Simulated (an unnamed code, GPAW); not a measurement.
# Energy-loss spectra of TiTe2 at finite momentum

What would EELS show for TiTe2 at finite q? The cell is first relaxed with the unnamed code.

Main program and level: GPAW 26.7.0; DFT, revPBE, plane-wave PAW (GPAW data sets), scalar-relativistic, RPA, finite momentum transfer.

## Step 1: The starting structure

The cell holds 3 atoms: 2 Te and 1 Ti. Its edges and angles: a = 3.777 Å, b = 3.777 Å, c = 30.631 Å, α = 90.0°, β = 90.0°, γ = 60.0°. It derives from TiTe2. One layer cut from layered TiTe2. Vacuum lies along c. The height across the vacuum is the one that the program set for its solve, not the one typed.

Coordinates:

```cif
data_structure
_symmetry_space_group_name_H-M 'P 1'
_symmetry_Int_Tables_number 1
_cell_length_a 3.7770
_cell_length_b 3.7770
_cell_length_c 30.6307
_cell_angle_alpha 90.000
_cell_angle_beta 90.000
_cell_angle_gamma 60.000
_cell_volume 378.43
loop_
_atom_site_label
_atom_site_type_symbol
_atom_site_fract_x
_atom_site_fract_y
_atom_site_fract_z
_atom_site_occupancy
Te1 Te 0.00000 0.00000 0.37268 1
Te2 Te 0.66667 0.66667 0.26118 1
Ti3 Ti 0.33333 0.33333 0.31693 1
```

## Step 2: Relaxation

The structure was built or cut out here, so it is relaxed before any spectrum is computed.

This step: DFT, revPBE, plane-wave PAW, default files, scalar-relativistic, relaxation (unnamed code).

Contents of input.yaml:

```yaml
crystal:
  lattice:
    - [3.777, 0.0, 0.0]
    - [1.8885, 3.27097795, 0.0]
    - [0.0, 0.0, 19.4153488]
  atoms:
    - { symbol: Te, position: [0.0, 0.0, 0.58795487] }
    - { symbol: Te, position: [0.66666667, 0.66666667, 0.41204513] }
    - { symbol: Ti, position: [0.33333333, 0.33333333, 0.5] }
  periodic: [true, true, false]
kpoints:
  mp_grid: { grid: [7, 7, 1] }
scf:
  occupations: { method: fermi_dirac, width: 0.05 }
hamiltonian:
  xc: revpbe
output:
  forces: true
  stress: true
relax:
  f_tol: 0.02
  max_steps: 50
  cell: {}
```

The run is started by

```sh
$ dft run input.yaml --threads 1 --pin off --max-ram 4096MiB --backend cpu --events-out ev --progress --plain --runs-dir out
```

Numbers of over 12 decimals in the logs are rounded to 6 here.

Output:

```text
[...]
F+E_penalty+E_count = -16477.48800449 eV   max|allowed force component| = 2.426e-4 eV/Å   (the final SCF, on the basis selected at the relaxed cell)
  cell:  # Å, volume = 384.1848 Å³
    - [3.805628, 0, 0]
    - [1.902814, 3.295770, 0]
    - [0, 0, 30.630698]
  atoms:
    - { symbol: Te, position: [0, 0, 0.373555] }
    - { symbol: Te, position: [0.666667, 0.666667, 0.260298] }
    - { symbol: Ti, position: [0.333333, 0.333333, 0.316926] }
[key lines of the parts left out:]
SCF converged after 7 iterations
Free energy (F): -16477.488004 eV
Fermi energy:    -4.852105 eV
P = ½ c Tr σ = 0.0088 N/m
```

Elapsed: 34 s, on 1 thread of Arm Neoverse V2, shared host; peak memory 0.54 GiB.

With the open boundary the program solves in a cell lengthened to 30.6 Å along the normal; volumes below are of that cell.

Relaxation path:

| step | energy less that of the first step (eV) | largest force component (eV/Å) | volume (Å³) |
| --- | --- | --- | --- |
| 1 | 0.0000 | 0.3286 | 378.43 |
| 2 | 0.0100 | 0.4253 | 381.12 |
| 3 | -0.0150 | 0.0188 | 382.16 |
| 4 | -0.0153 | 0.0058 | 383.23 |
| 5 | -0.0153 | 0.0002 | 384.18 |
| 6* | -0.0155 | 0.0002 | 384.18 |

Relaxation steps marked * repeat the geometry before them on a plane-wave basis chosen anew for their cell, so energy and pressure can jump there. Relaxation step 2 was tried and not accepted.

The run keeps the 12 symmetry operations that it works with, so distortions that break them were not tested.

| cell as run | before | after | change |
| --- | --- | --- | --- |
| a (Å) | 3.777 | 3.806 | +0.8 % |
| b (Å) | 3.777 | 3.806 | +0.8 % |

The atoms that moved most (Å, along periodic axes as changes of fractional coordinates times the final cell, across vacuum about the mean position):

| atom | dx | dy | dz | length |
| --- | --- | --- | --- | --- |
| Te2 | 0.000 | 0.000 | -0.027 | 0.027 |
| Te1 | 0.000 | 0.000 | 0.027 | 0.027 |

Final coordinates:

```xyz
3
Lattice="3.8056 0.0000 0.0000 1.9028 3.2958 0.0000 0.0000 0.0000 30.6307" Properties=species:S:1:pos:R:3
Te    0.0000    0.0000   11.4422
Te    3.8056    2.1972    7.9731
Ti    1.9028    1.0986    9.7077
```

The relaxation ends with a largest force component of 2.4e-4 eV/Å.

## Step 3: Ground state

The self-consistent density comes first; it also tells whether there is a gap, which decides the occupations and the need for a Drude term.

This step: DFT, revPBE, plane-wave PAW (GPAW data sets), scalar-relativistic, ground state (GPAW 26.7.0).

The cell differs from the one that the last finished run ended in (c 30.631 → 19.415 Å).

Contents of gs.py:

```python
from ase import Atoms
from ase.dft.bandgap import bandgap
from gpaw import GPAW, PW, FermiDirac

atoms = Atoms(['Te', 'Te', 'Ti'],
              cell=[[3.80562776, 0.00000000, 0.00000000],
                    [1.90281388, 3.29577032, 0.00000000],
                    [0.00000000, 0.00000000, 19.41534880]],
              scaled_positions=[[1.00000000, 0.00000000, 0.58933983],
                                [0.66666667, 0.66666667, 0.41066017],
                                [0.33333333, 0.33333333, 0.50000000]],
              pbc=[True, True, False])
atoms.calc = GPAW(mode=PW(450), xc='revPBE', kpts={'size': (7, 7, 1), 'gamma': True},
                  occupations=FermiDirac(0.05), maxiter=150, txt='gs.txt')
print('energy (eV)', atoms.get_potential_energy())
print('Fermi level (eV)', atoms.calc.get_fermi_level())
print('valence electrons', atoms.calc.get_number_of_electrons())
print('gap (eV)', bandgap(atoms.calc, output=None)[0])
print('direct gap (eV)', bandgap(atoms.calc, direct=True, output=None)[0])
atoms.calc.write('gs.gpw')
```

The run is started by

```sh
$ OMP_NUM_THREADS=1 python gs.py
```

Output:

```text
__  _  _
 | _ |_)|_||  |
 |__||  | ||/\| - 26.7.0

Versions:
  Python: 3.12.14
  ASE:    3.29.0
  Numpy:  2.5.5
  Scipy:  1.18.1
  Libxc:  7.0.0

Input parameters:
  mode=PW(ecut=450.000000),
  kpts=MonkhorstPack(size=(7, 7, 1), gamma=True),
  maxiter=150,
  occupations=Occupations(name='fermi-dirac', width=0.05, fixmagmom=False),
  xc=XC(name='revPBE')

Diagonalizing LCAO Hamiltonian
Converting LCAO to pw mode

[...]
|          0 |       -58.738 |     2.000 |
|        ... |               |           |
|          2 |       -34.931 |     2.000 |
|          3 |       -34.898 |     2.000 |
[...]
|         17 |         3.045 |     0.000 |
|         18 |         3.469 |     0.000 |

No gap
No difference between direct/indirect transitions
vacuum-level: 3.782  # V

--- standard output ---
energy (eV) -14.261409
Fermi level (eV) -1.080410
valence electrons 24.0
gap (eV) 0.0
direct gap (eV) 0.0
[key lines of the parts left out:]
Converged in 15 steps
Free energy:     -14.269796
dipole moment: (-23.601524, -13.626345, -0.000549)  # |e|*Ang
```

Numbers from this step:

- energy: -14.26 eV
- Fermi energy: -1.080 eV
- electrons: 24

There are states at the Fermi level within the smearing, so the occupations stay smeared.

## Step 4: Bands for the response

The response needs many more empty bands than the density does.

This step: DFT, revPBE, plane-wave PAW (GPAW data sets), scalar-relativistic, bands at fixed density (GPAW 26.7.0).

Contents of nscf.py:

```python
from ase.dft.bandgap import bandgap
from gpaw import GPAW, FermiDirac

calc = GPAW('gs.gpw').fixed_density(kpts={'size': (20, 20, 1), 'gamma': True}, nbands=57, convergence={'bands': 51},
                                    occupations=FermiDirac(0.05), txt='nscf.txt')
print('gap (eV)', bandgap(calc, output=None)[0])
print('direct gap (eV)', bandgap(calc, direct=True, output=None)[0])
print('top band over the Fermi level (eV)', min(calc.get_eigenvalues(kpt=k)[50] for k in range(len(calc.get_ibz_k_points()))) - calc.get_fermi_level())
calc.write('full.gpw', mode='all')
```

The run is started by

```sh
$ OMP_NUM_THREADS=1 python nscf.py
```

Output:

```text
Diagonalizing LCAO Hamiltonian
Converting LCAO to pw mode
convergence criteria:
- Maximum integral of absolute [eigenst]ate change: 4e-08 eV^2 / valence electron
maximum number of iterations: 150

SCF iterations
|iter     |      energy | eigst |  dens |
|iter:   1||             | +3.50 |       |
|iter:   2||             | +2.10 |       |
|iter:   3||             | +1.19 |       |
[...]
|iter:  13||             | -6.51 |       |
|iter:  14||             | -7.01 |       |
|iter:  15||             | -7.42c|       |
SCF steps: 15
  __  _  _
 | _ |_)|_||  |
 |__||  | ||/\| - 26.7.0

Versions:
  Python: 3.12.14
  ASE:    3.29.0
  Numpy:  2.5.5
  Scipy:  1.18.1
  Libxc:  7.0.0

Input parameters:
  mode=PW(ecut=450.000000),
  convergence={'bands': 51},
  gpts=array([20, 20, 96]),
  kpts=MonkhorstPack(size=(20, 20, 1), gamma=True),
  maxiter=150,
  nbands=57,
  occupations=Occupations(name='fermi-dirac', width=0.05, fixmagmom=False),
  parallel={},
  xc=XC(name='revPBE')

--- standard output ---
gap (eV) 0.0
direct gap (eV) 0.0
top band over the Fermi level (eV) 16.437842
```

## Step 5: Loss at finite momentum

At finite momentum transfer the loss function −Im 1/ε shows plasmons and single-particle transitions.

This step: DFT, revPBE, plane-wave PAW (GPAW data sets), scalar-relativistic, RPA, finite momentum transfer (GPAW 26.7.0).

Contents of eels.py:

```python
import numpy as np
from gpaw.response.df import DielectricFunction

df = DielectricFunction('full.gpw', frequencies={'type': 'nonlinear', 'domega0': 0.03, 'omega2': 8},
                        ecut=50,
                        eta=0.2,
                        nbands=51,
                        truncation='2D',
                        txt='df.txt')
for i, q_c in enumerate([[0.0500000000, 0.0000000000, 0.0000000000], [0.1000000000, 0.0000000000, 0.0000000000], [0.2000000000, 0.0000000000, 0.0000000000], [0.3500000000, 0.0000000000, 0.0000000000], [0.5000000000, 0.0000000000, 0.0000000000]]):
    df.get_eels_spectrum(xc='RPA', q_c=np.array(q_c), filename=f'eels_{i}.csv')
```

The run is started by

```sh
$ OMP_NUM_THREADS=1 python eels.py
```

Output:

```text
Using integrator: PointIntegrator
NonLinearFrequencyDescriptor(from 0.000 to 76.487 eV, 515 points)
Nonperiodic BCs:  [False False  True]
Using integrator: PointIntegrator
NonLinearFrequencyDescriptor(from 0.000 to 76.487 eV, 515 points)
Nonperiodic BCs:  [False False  True]
Using integrator: PointIntegrator

Calculating chi0 body with:
    Ground state adapter containing:
    Number of spins: 1
    Number of kpoints: 400
    Number of irreducible kpoints: 111
    Number of completely occupied states: 10
    Number of partially occupied states: 13

    Linear response parametrization:
    q_c: [0.05, 0.0, 0.0]
    Number of frequency points: 515
    Planewave cutoff: 50.0
    Number of bands: 51
    Number of planewaves: 191
    Broadening (eta): 0.2

Integrating chi0 body.

Symmetries of q_c:
    Direct symmetries (Uq -> q): 1
    Indirect symmetries (TUq -> q): 0
In total 1 allowed symmetries.

  ( 1  0  0)
  ( 0  1  0)
  ( 0  0  1)

400 groups of equivalent kpoints. 0.0% reduction.

Integral kind: spectral function
```

Read-outs, printed or worked out from the files:

- centre of weight of the strongest loss peak in the window: 10.05 eV

The loss function −Im 1/ε(q,E) has structure finer than the step of the table below, so its rows give means over 1 eV, whole bins alone (the curve runs from 0 to 16.4 eV). Peaks (eV: height): q = 0.10 Å⁻¹ 4.9: 1.22, 9.2: 1.48; q = 0.19 Å⁻¹ 5.1: 0.565, 11.0: 1.05; q = 0.67 Å⁻¹ 6.8: 0.197; q = 0.95 Å⁻¹ 7.0: 0.142.

The momentum lies along (0.87, -0.50, 0.00); shown as far as the bands summed reach, 16 eV; for a sheet the height is as the program scales it. The loss function −Im 1/ε(q,E) by energy loss; means over each step:

| energy loss (eV) | q = 0.10 Å⁻¹ | q = 0.19 Å⁻¹ | q = 0.38 Å⁻¹ | q = 0.67 Å⁻¹ | q = 0.95 Å⁻¹ |
| --- | --- | --- | --- | --- | --- |
| 1 | 0.201 | 0.0540 | 0.0170 | 0.00832 | 0.00535 |
| 2 | 0.419 | 0.161 | 0.0536 | 0.0283 | 0.0197 |
| 3 | 0.393 | 0.165 | 0.0804 | 0.0469 | 0.0343 |
| 4 | 0.636 | 0.254 | 0.121 | 0.0677 | 0.0533 |
| 5 | 1.09 | 0.482 | 0.211 | 0.112 | 0.0795 |
| 6 | 0.723 | 0.428 | 0.239 | 0.141 | 0.0965 |
| 7 | 0.712 | 0.367 | 0.215 | 0.173 | 0.128 |
| 8 | 0.959 | 0.433 | 0.204 | 0.138 | 0.103 |
| 9 | 1.39 | 0.663 | 0.269 | 0.133 | 0.106 |
| 10 | 1.42 | 0.872 | 0.362 | 0.163 | 0.110 |
| 11 | 1.23 | 1.02 | 0.490 | 0.214 | 0.146 |
| 12 | 1.01 | 1.02 | 0.555 | 0.249 | 0.157 |
| 13 | 0.796 | 0.963 | 0.629 | 0.307 | 0.185 |
| 14 | 0.638 | 0.826 | 0.693 | 0.377 | 0.230 |
| 15 | 0.572 | 0.767 | 0.732 | 0.427 | 0.251 |

## Step 6: Results

| Property | Result |
| --- | --- |
| centre of weight of the strongest loss peak in the window (loss at finite momentum, q = 0.10 per Å) | 10.1 eV |

In words: At q = 0.10 Å⁻¹ the loss function has distinct maxima near 1.6 eV, 5.0 eV and 9.2 eV. Heights and fine structure depend on the k-mesh and the broadening typed. Spin-orbit coupling is left out although heavy atoms are present. The window ends at 16 eV, and stronger loss can lie above it. 

[Machine, clock and banner lines and Python warnings are left out of the logs.]

[Logs are printed without paths, hosts, clocks, repeated set-up lines and the standing remarks that a program may print on its own settings, such as how far it seeks lower states.]

[Hosts, paths, dates, database ids (printed as entryN), source tags and the programs' standing remarks are cut or masked in the printed files.]
